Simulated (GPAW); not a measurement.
## Energy-loss spectra of AlAs at finite momentum

What would EELS show for AlAs at finite q?

Program: GPAW 26.7.0. Level of theory: DFT, PBE, plane-wave PAW (GPAW data sets), scalar-relativistic, RPA, finite momentum transfer. Results are calculated unless marked as measured.

## 1. The structure

The structure is cubic, space group F-43m (No. 216). The conventional cell has a = 5.661 Å, b = 5.661 Å, c = 5.661 Å, α = 90.00°, β = 90.00°, γ = 90.00°. Nearest to As lie 4 Al at 2.45 Å. Nearest to Al lie 4 As at 2.45 Å. Farther neighbours are not listed.

## 2. Ground state

First the ground state: is it a metal or has it a gap?

This step: DFT, PBE, plane-wave PAW (GPAW data sets), scalar-relativistic, ground state (GPAW 26.7.0).

Contents of gs.py:

```python
from ase import Atoms
from ase.dft.bandgap import bandgap
from gpaw import GPAW, PW, FermiDirac

atoms = Atoms(['As', 'Al'],
              cell=[[0.000000000000, 2.830400000000, 2.830400000000],
                    [2.830400000000, 0.000000000000, 2.830400000000],
                    [2.830400000000, 2.830400000000, 0.000000000000]],
              scaled_positions=[[0.750000000000, 0.750000000000, 0.750000000000],
                                [0.000000000000, 0.000000000000, 0.000000000000]],
              pbc=[True, True, True])
atoms.calc = GPAW(mode=PW(500), xc='PBE', kpts={'size': (7, 7, 7), 'gamma': True},
                  occupations=FermiDirac(0.05), maxiter=150, txt='gs.txt')
print('energy (eV)', atoms.get_potential_energy())
print('Fermi level (eV)', atoms.calc.get_fermi_level())
print('valence electrons', atoms.calc.get_number_of_electrons())
print('gap (eV)', bandgap(atoms.calc, output=None)[0])
print('direct gap (eV)', bandgap(atoms.calc, direct=True, output=None)[0])
atoms.calc.write('gs.gpw')
```

Command:

```bash
$ OMP_NUM_THREADS=1 python gs.py
```

Numbers of over 12 decimals in the logs are rounded to 6 here.

The program printed:

```text
__  _  _
 | _ |_)|_||  |
 |__||  | ||/\| - 26.7.0

Versions:
  Python: 3.12.14
  ASE:    3.29.0
  Numpy:  2.5.5
  Scipy:  1.18.1
  Libxc:  7.0.0

Input parameters:
  mode=PW(ecut=500.0),
  kpts=MonkhorstPack(size=(7, 7, 7), gamma=True),
  maxiter=150,
  occupations=Occupations(name='fermi-dirac', width=0.05, fixmagmom=False),
  xc=XC(name='PBE')

Diagonalizing LCAO Hamiltonian
Converting LCAO to pw mode

[...]
|          6 |         8.603 |     0.000 |
|          7 |         8.603 |     0.000 |

Gap: 1.542 eV
Transition (v -> c):
  (s=0, k=0, n=3, [0.00, 0.00, 0.00]) -> (s=0, k=16, n=4, [0.43, 0.43, 0.00])
Direct/indirect transitions are different
Direct gap: 2.064 eV
Transition at: (s=0, k=0, n=3, [0.00, 0.00, 0.00])

--- standard output ---
energy (eV) -9.348281
Fermi level (eV) 5.066964
valence electrons 8.0
gap (eV) 1.541863
direct gap (eV) 2.063680
[key lines of the parts left out:]
Converged in 8 steps
Free energy:      -9.348281
dipole moment: (-6.366476, -6.366476, -6.366476)  # |e|*Ang
```

Wall time 3.8 s (1 thread of Arm Neoverse V2, shared host); peak memory 0.13 GiB.

This step gave:

| Property | Result |
| --- | --- |
| energy | -9.348 eV |
| Fermi energy | 5.067 eV |
| gap on the k-mesh | 1.542 eV |
| direct gap on the mesh | 2.064 eV |
| electrons | 8 |

There is a gap, 1.54 eV on this mesh (points off the mesh can give less).

## 3. Bands for the response

At the fixed density, many empty bands are solved on the mesh of the response, since the spectrum sums over them.

This step: DFT, PBE, plane-wave PAW (GPAW data sets), scalar-relativistic, bands at fixed density (GPAW 26.7.0).

Contents of nscf.py:

```python
from ase.dft.bandgap import bandgap
from gpaw import GPAW, FermiDirac

calc = GPAW('gs.gpw').fixed_density(kpts={'size': (11, 11, 11), 'gamma': True}, nbands=34, convergence={'bands': 28},
                                    occupations=FermiDirac(0.001), txt='nscf.txt')
print('gap (eV)', bandgap(calc, output=None)[0])
print('direct gap (eV)', bandgap(calc, direct=True, output=None)[0])
print('top band over the Fermi level (eV)', min(calc.get_eigenvalues(kpt=k)[27] for k in range(len(calc.get_ibz_k_points()))) - calc.get_fermi_level())
calc.write('full.gpw', mode='all')
```

Command:

```bash
$ OMP_NUM_THREADS=1 python nscf.py
```

The program printed:

```text
Diagonalizing LCAO Hamiltonian
Converting LCAO to pw mode
convergence criteria:
- Maximum integral of absolute [eigenst]ate change: 4e-08 eV^2 / valence electron
maximum number of iterations: 150

SCF iterations
|iter     |      energy | eigst |  dens |
|iter:   1||             | +3.59 |       |
|iter:   2||             | +1.89 |       |
|iter:   3||             | -0.05 |       |
[...]
|iter:   9||             | -6.46 |       |
|iter:  10||             | -7.07 |       |
|iter:  11||             | -7.62c|       |
SCF steps: 11
  __  _  _
 | _ |_)|_||  |
 |__||  | ||/\| - 26.7.0

Versions:
  Python: 3.12.14
  ASE:    3.29.0
  Numpy:  2.5.5
  Scipy:  1.18.1
  Libxc:  7.0.0

Input parameters:
  mode=PW(ecut=500.0),
  convergence={'bands': 28},
  gpts=array([21, 21, 21]),
  kpts=MonkhorstPack(size=(11, 11, 11), gamma=True),
  maxiter=150,
  nbands=34,
  occupations=Occupations(name='fermi-dirac', width=0.001, fixmagmom=False),
  parallel={},
  xc=XC(name='PBE')

--- standard output ---
gap (eV) 1.476547
direct gap (eV) 2.063680
top band over the Fermi level (eV) 28.703853
```

Elapsed: 38 s, on 1 thread; peak memory 0.18 GiB.

Read-outs, printed or worked out from the files:

- gap on the k-mesh: 1.477 eV

## 4. Loss at finite momentum

At finite momentum transfer the loss function −Im 1/ε shows plasmons and single-particle transitions.

This step: DFT, PBE, plane-wave PAW (GPAW data sets), scalar-relativistic, RPA, finite momentum transfer (GPAW 26.7.0).

Contents of eels.py:

```python
import numpy as np
from gpaw.response.df import DielectricFunction

df = DielectricFunction('full.gpw', frequencies={'type': 'nonlinear', 'domega0': 0.03, 'omega2': 8},
                        ecut=60,
                        eta=0.2,
                        nbands=28,
                        txt='df.txt')
for i, q_c in enumerate([[0.0909090909, 0.0000000000, 0.0000000000], [0.2727272727, 0.0000000000, 0.0000000000], [0.5454545455, 0.0000000000, 0.0000000000]]):
    df.get_eels_spectrum(xc='RPA', q_c=np.array(q_c), filename=f'eels_{i}.csv')
```

Command:

```bash
$ OMP_NUM_THREADS=1 python eels.py
```

The program printed:

```text
Using integrator: PointIntegrator
NonLinearFrequencyDescriptor(from 0.000 to 47.973 eV, 460 points)
Nonperiodic BCs:  [False False False]
Using integrator: PointIntegrator
NonLinearFrequencyDescriptor(from 0.000 to 47.973 eV, 460 points)
Nonperiodic BCs:  [False False False]

Calculating chi0 body with:
    Ground state adapter containing:
    Number of spins: 1
    Number of kpoints: 1331
    Number of irreducible kpoints: 56
    Number of completely occupied states: 4
    Number of partially occupied states: 4

    Linear response parametrization:
    q_c: [0.0909090909, 0.0, 0.0]
    Number of frequency points: 460
    Planewave cutoff: 60.0
    Number of bands: 28
    Number of planewaves: 58
    Broadening (eta): 0.2

Integrating chi0 body.

Symmetries of q_c:
    Direct symmetries (Uq -> q): 6
    Indirect symmetries (TUq -> q): 0
In total 6 allowed symmetries.

286 groups of equivalent kpoints. 78.512397% reduction.

Integral kind: spectral function
```

Run time: 22 s. Hardware: 1 thread; peak memory 0.27 GiB.

This step gave:

```
centre of weight of the strongest loss peak in the window : 15.96 eV
```

The momentum lies along (-0.58, 0.58, 0.58); shown as far as the bands summed reach, 29 eV. The loss function −Im 1/ε(q,E) by energy loss; read off at these points:

```csv
energy loss (eV),q = 0.17 Å⁻¹,q = 0.52 Å⁻¹,q = 1.05 Å⁻¹
0.0,0,0,0
1.0,0.00212,0.00167,0.00114
2.0,0.00491,0.00377,0.00265
3.0,0.0151,0.0104,0.00708
4.0,0.0424,0.0253,0.0164
5.0,0.0746,0.0465,0.0331
6.0,0.102,0.0799,0.0566
7.0,0.138,0.113,0.0850
8.0,0.217,0.146,0.134
9.0,0.255,0.236,0.175
10.0,0.306,0.260,0.212
11.0,0.417,0.354,0.250
12.0,0.571,0.571,0.353
13.0,0.949,0.812,0.453
14.0,1.95,1.23,0.538
15.0,2.75,1.84,0.578
15.8,3.09,2.07,0.764
16.0,3.03,2.12,0.790
17.0,2.68,2.63,0.985
17.2,2.57,2.67,1.01
18.0,1.87,2.16,1.17
19.0,1.38,1.73,1.31
20.0,1.01,1.43,1.55
21.0,0.656,1.01,1.70
22.0,0.521,0.750,1.81
22.2,0.500,0.709,1.82
23.0,0.410,0.610,1.26
24.0,0.350,0.491,0.971
25.0,0.362,0.383,0.720
26.0,0.331,0.318,0.554
27.0,0.252,0.232,0.407
28.0,0.231,0.181,0.291
```

The loss function −Im 1/ε(q,E) (q = 0.17 Å⁻¹) has its highest peak at 15.8 eV.

## 5. Outcome

- centre of weight of the strongest loss peak in the window (loss at finite momentum, q = 0.17 per Å): 16.0 eV

At q = 0.17 Å⁻¹ the loss function has distinct maxima near 15.8 eV. Heights and fine structure depend on the k-mesh and the broadening typed. The window ends at 29 eV, and stronger loss can lie above it. Excitons are missing, and the PBE gap sets the onset of loss too low as a rule.

[Machine, clock and banner lines and Python warnings are left out of the logs.]

[Logs are printed without paths, hosts, clocks, repeated set-up lines and the standing remarks that a program may print on its own settings, such as how far it seeks lower states.]

[Hosts, paths, dates, database ids (printed as entryN), source tags and the programs' standing remarks are cut or masked in the printed files.]
